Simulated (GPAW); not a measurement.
# Second-order optical response of ZnS (Wurtzite-2H)

Wanted: χ(2) of ZnS (Wurtzite-2H) below and across the gap. The cell comes from an older database entry, whose edges can differ from later determinations, mostly by under a per cent.

Calculated with GPAW 26.7.0; DFT, PBE, plane-wave PAW (GPAW data sets), scalar-relativistic, independent-particle second-harmonic generation.

The database entry behind the starting cell differs from later determinations by our own check (about 0.4 % short), so it need not match the best structure at ambient conditions.

## 1. Set-up

It takes space group P6_3mc (No. 186, hexagonal). The conventional cell has a = 3.811 Å, b = 3.811 Å, c = 6.234 Å, α = 90.00°, β = 90.00°, γ = 120.00°. Zn has 4 S at 2.31 to 2.40 Å nearest. Nearest to S lie 4 Zn at 2.31 to 2.40 Å. Farther neighbours and most contacts between anions are not listed.

## 2. Ground state

First the ground state: is it a metal or has it a gap?

This step: DFT, PBE, plane-wave PAW (GPAW data sets), scalar-relativistic, ground state (GPAW 26.7.0).

gs.py

```python
from ase import Atoms
from ase.dft.bandgap import bandgap
from gpaw import GPAW, PW, FermiDirac

atoms = Atoms(['Zn', 'Zn', 'S', 'S'],
              cell=[[3.810999999987, 0.000000000000, 0.000000000000],
                    [-1.905499999994, 3.300422813811, 0.000000000000],
                    [0.000000000000, 0.000000000000, 6.234000000000]],
              scaled_positions=[[0.666666666667, 0.333333333333, 0.500000000000],
                                [0.333333333333, 0.666666666667, 0.000000000000],
                                [0.666666666667, 0.333333333333, 0.885000000000],
                                [0.333333333333, 0.666666666667, 0.385000000000]],
              pbc=[True, True, True])
atoms.calc = GPAW(mode=PW(500), xc='PBE', kpts={'size': (7, 7, 4), 'gamma': True},
                  occupations=FermiDirac(0.05), maxiter=150, txt='gs.txt')
print('energy (eV)', atoms.get_potential_energy())
print('Fermi level (eV)', atoms.calc.get_fermi_level())
print('valence electrons', atoms.calc.get_number_of_electrons())
print('gap (eV)', bandgap(atoms.calc, output=None)[0])
print('direct gap (eV)', bandgap(atoms.calc, direct=True, output=None)[0])
atoms.calc.write('gs.gpw')
```

Started as:

```console
> OMP_NUM_THREADS=1 python gs.py
```

Numbers of over 12 decimals in the logs are rounded to 6 here.

Log:

```text
__  _  _
 | _ |_)|_||  |
 |__||  | ||/\| - 26.7.0

Versions:
  Python: 3.12.14
  ASE:    3.29.0
  Numpy:  2.5.5
  Scipy:  1.18.1
  Libxc:  7.0.0

Input parameters:
  mode=PW(ecut=500.0),
  kpts=MonkhorstPack(size=(7, 7, 4), gamma=True),
  maxiter=150,
  occupations=Occupations(name='fermi-dirac', width=0.05, fixmagmom=False),
  xc=XC(name='PBE')

Diagonalizing LCAO Hamiltonian
Converting LCAO to pw mode

            S

[...]
|         10 |        -1.970 |     2.000 |
|         11 |        -1.812 |     2.000 |
[...]
|         24 |        11.402 |     0.000 |
|         25 |        13.116 |     0.000 |

Gap: 2.244 eV
Transition (v -> c):
  (s=0, k=0, n=17, [0.00, 0.00, 0.00]) -> (s=0, k=0, n=18, [0.00, 0.00, 0.00])
No difference between direct/indirect transitions

--- standard output ---
energy (eV) -13.791011
Fermi level (eV) 4.765821
valence electrons 36.0
gap (eV) 2.243668
direct gap (eV) 2.243668
[key lines of the parts left out:]
Converged in 10 steps
Free energy:     -13.791011
dipole moment: (-0.000002, 0.000002, -7.469642)  # |e|*Ang
```

Wall time 22 s (1 thread of Arm Neoverse V2, shared host); peak memory 0.17 GiB.

Numbers from this step:

- energy: -13.79 eV
- Fermi energy: 4.766 eV
- gap on the k-mesh: 2.244 eV
- direct gap on the mesh: 2.244 eV
- electrons: 36

There is a gap, 2.24 eV on this mesh (points off the mesh can give less).

## 3. Momentum matrix elements

First the matrix elements, on the mesh without point-group folding.

This step: DFT, PBE, plane-wave PAW (GPAW data sets), scalar-relativistic, bands at fixed density, momentum matrix elements (GPAW 26.7.0).

nlo.py

```python
from ase.dft.bandgap import bandgap
from gpaw import GPAW, FermiDirac
from gpaw.nlopt.matrixel import make_nlodata

calc = GPAW('gs.gpw').fixed_density(kpts={'size': (8, 8, 6), 'gamma': False}, nbands=44, convergence={'bands': 38},
                                    occupations=FermiDirac(0.001), symmetry={'point_group': False, 'time_reversal': True}, txt='nlo.txt')
print('gap (eV)', bandgap(calc, output=None)[0])
print('direct gap (eV)', bandgap(calc, direct=True, output=None)[0])
print('top band over the Fermi level (eV)', min(calc.get_eigenvalues(kpt=k)[37] for k in range(len(calc.get_ibz_k_points()))) - calc.get_fermi_level())
calc.write('nlo.gpw', mode='all')
make_nlodata('nlo.gpw', ni=6, nf=38).write('mml.npz')
```

Started as:

```console
> OMP_NUM_THREADS=1 python nlo.py
```

Log:

```text
Diagonalizing LCAO Hamiltonian
Converting LCAO to pw mode
convergence criteria:
- Maximum integral of absolute [eigenst]ate change: 4e-08 eV^2 / valence electron
maximum number of iterations: 150

SCF iterations
|iter     |      energy | eigst |  dens |
|iter:   1||             | +3.23 |       |
|iter:   2||             | +2.47 |       |
|iter:   3||             | +2.12 |       |
[...]
|iter:  23||             | -6.52 |       |
|iter:  24||             | -7.02 |       |
|iter:  25||             | -7.57c|       |
SCF steps: 25
  __  _  _
 | _ |_)|_||  |
[...]
Versions:
  Python: 3.12.14
  ASE:    3.29.0
  Numpy:  2.5.5
  Scipy:  1.18.1
  Libxc:  7.0.0

Input parameters:
  mode=PW(ecut=500.0),
  convergence={'bands': 38},
  gpts=array([20, 20, 35]),
  kpts=MonkhorstPack(size=(8, 8, 6), gamma=False),
  maxiter=150,
  nbands=44,
  occupations=Occupations(name='fermi-dirac', width=0.001, fixmagmom=False),
  parallel={},
  symmetry=Symmetry(point_group=False),
  xc=XC(name='PBE')

--- standard output ---
gap (eV) 2.691160
direct gap (eV) 2.691160
top band over the Fermi level (eV) 16.398245
At least 0.02 GB of memory is required on master.
Calculating momentum matrix elements for spin channel 0.
18.295990s |----------------------------------------| Time: 9.372s
```

Wall time 9.6 min (1 thread); peak memory 0.55 GiB.

Numbers from this step:

| Property | Result |
| --- | --- |
| direct gap on the mesh | 2.691 eV |

## 4. Second-harmonic generation

The second-order response, which needs sums over three bands.

This step: DFT, PBE, plane-wave PAW (GPAW data sets), scalar-relativistic, independent-particle second-harmonic generation (GPAW 26.7.0).

shg.py

```python
import numpy as np
from gpaw.mpi import world
from gpaw.nlopt.basic import NLOData
from gpaw.nlopt.shg import get_shg

nlodata = NLOData.load('mml.npz', comm=world)
w = np.linspace(0.05, 6, 121)
for pol in ['xxz', 'zxx', 'zzz']:
    x = get_shg(nlodata, freqs=w, eta=0.05, pol=pol, eshift=0, gauge='lg', out_name=f'shg_{pol}.npy')
    np.savetxt(f'shg_{pol}.txt', np.c_[w, x[1].real * 1e12, x[1].imag * 1e12], fmt='%.5g', header='eV, Re and Im chi(2) in pm/V')
```

Started as:

```console
> OMP_NUM_THREADS=1 python shg.py
```

Log:

```text

--- standard output ---
Calculating SHG spectrum (in 1 cores).
Calculation in the lg gauge for element xxz.
At least 54.00 MB of memory is required.
54.991379s |----------------------------------------| Time: 27.496s

Calculating SHG spectrum (in 1 cores).
Calculation in the lg gauge for element zxx.
At least 54.00 MB of memory is required.
55.297440s |----------------------------------------| Time: 27.642s

Calculating SHG spectrum (in 1 cores).
Calculation in the lg gauge for element zzz.
At least 54.00 MB of memory is required.
55.476196s |----------------------------------------| Time: 27.688s
```

The job ended after 84 s (1 thread; peak memory 0.1 GiB).

Numbers from this step:

| Quantity | Value |
| --- | --- |
| largest chi(2) component at low energy | 48.65 pm/V |
| largest chi(2) at a resonance | 515.2 pm/V |

Sum at mesh points, not converged in k. |χ(2)(−2ω;ω,ω)| against pump photon energy:

```
pump photon energy (eV)  xxz (pm/V)  zxx (pm/V)  zzz (pm/V)
                   0.25        21.4        22.3        49.5
                   0.50        22.8        23.6        52.4
                   0.75        25.4        26.2        58.0
                   1.00        30.7        31.0        68.8
                   1.25        47.4        41.2        99.7
                   1.50        39.0        92.3        88.4
                   1.75        53.8        49.3         117
                   2.00        48.2        48.8         131
                   2.25        60.4        60.7         298
                   2.50        58.7         121         296
                   2.75        78.4         109         319
                   3.00        95.8        85.2         354
                   3.25        91.9        77.5         260
                   3.50         163         197         374
                   3.75        95.4         117         216
                   4.00         134         157         193
                   4.25        86.7         114         281
                   4.50        96.2         100         209
                   4.75         186        69.8         513
                   5.00        83.8        40.7         148
                   5.25        26.5        87.0         107
                   5.50        14.5        18.7        79.0
                   5.75        30.6        40.5        39.9
                   6.00        34.5        30.2        39.2
```

## 5. Shift current

Without inversion, absorption moves charge within the cell, which gives a direct current under uniform light.

This step: DFT, PBE, plane-wave PAW (GPAW data sets), scalar-relativistic, independent-particle shift current (GPAW 26.7.0).

shift.py

```python
import numpy as np
from gpaw.mpi import world
from gpaw.nlopt.basic import NLOData
from gpaw.nlopt.shift import get_shift

nlodata = NLOData.load('mml.npz', comm=world)
w = np.linspace(0.0, 8, 121)
for pol in ['xxz', 'zxx', 'zzz']:
    x = get_shift(nlodata, freqs=w, eta=0.2, pol=pol, eshift=0, Etol=0.01, out_name=f'shift_{pol}.npy')
    np.savetxt(f'shift_{pol}.txt', np.c_[w, x[1].real * 1e6], fmt='%.5g', header='eV, sigma in uA/V^2')
```

Started as:

```console
> OMP_NUM_THREADS=1 python shift.py
```

Log:

```text

--- standard output ---
Calculating shift current (in 1 cores).
Calculation for element xxz.
At least 54.00 MB of memory is required.
1.156723s |----------------------------------------| Time: 0.532s

Calculating shift current (in 1 cores).
Calculation for element zxx.
At least 54.00 MB of memory is required.
1.105362s |----------------------------------------| Time: 0.534s

Calculating shift current (in 1 cores).
Calculation for element zzz.
At least 54.00 MB of memory is required.
1.018890s |----------------------------------------| Time: 0.495s
```

Elapsed: 2.3 s, on 1 thread; peak memory 0.1 GiB.

Numbers from this step:

```
largest shift conductivity in size : 43.05 uA/V²
```

Sum at mesh points, not converged in k. The shift-current conductivity by photon energy; values in uA/V²:

```
photon energy (eV)     xxz     zxx     zzz
               0.0       0       0       0
               0.5  0.0176  0.0359  -0.113
               1.0  0.0384  0.0784  -0.243
               1.5  0.0680   0.140  -0.421
               2.0   0.123   0.267  -0.740
               2.5   0.317   0.898   -2.03
               3.0   0.817    1.80   -3.84
               3.5    1.74    1.94   -3.70
               4.0    2.32    2.69   -6.41
               4.5    2.67    2.71   -19.2
               5.0    1.06    5.07   -38.5
               5.5    5.61    8.41   -41.4
               6.0    7.69    11.5   -39.0
               6.5    3.69    1.78   -39.6
               7.0    2.21    19.8   -36.0
               7.5   -2.59    13.8   -29.1
               8.0    1.34    11.1   -14.2
```

## 6. Outcome

| Item | Value |
| --- | --- |
| largest chi(2) component at low energy (second-harmonic generation, zzz) | 48.7 pm/V |
| largest shift conductivity in size (shift current) | 43.1 uA/V² |

What this shows: The largest component at low energy is 48.7 pm/V; the highest resonance of the components run reaches 515 pm/V on the program's fine grid, a height that hangs on mesh and broadening. Heights and fine structure depend on the k-mesh and the broadening typed. These are independent-particle sums without local fields or excitons, and a gap that is too small makes χ(2) too large. Second-order sums converge slowly in k, and this mesh is coarse, so single components can be off by a large factor.

[Machine, clock and banner lines and Python warnings are left out of the logs.]

[Logs are printed without paths, hosts, clocks, repeated set-up lines and the standing remarks that a program may print on its own settings, such as how far it seeks lower states.]

[Hosts, paths, dates, database ids (printed as entryN), source tags and the programs' standing remarks are cut or masked in the printed files.]
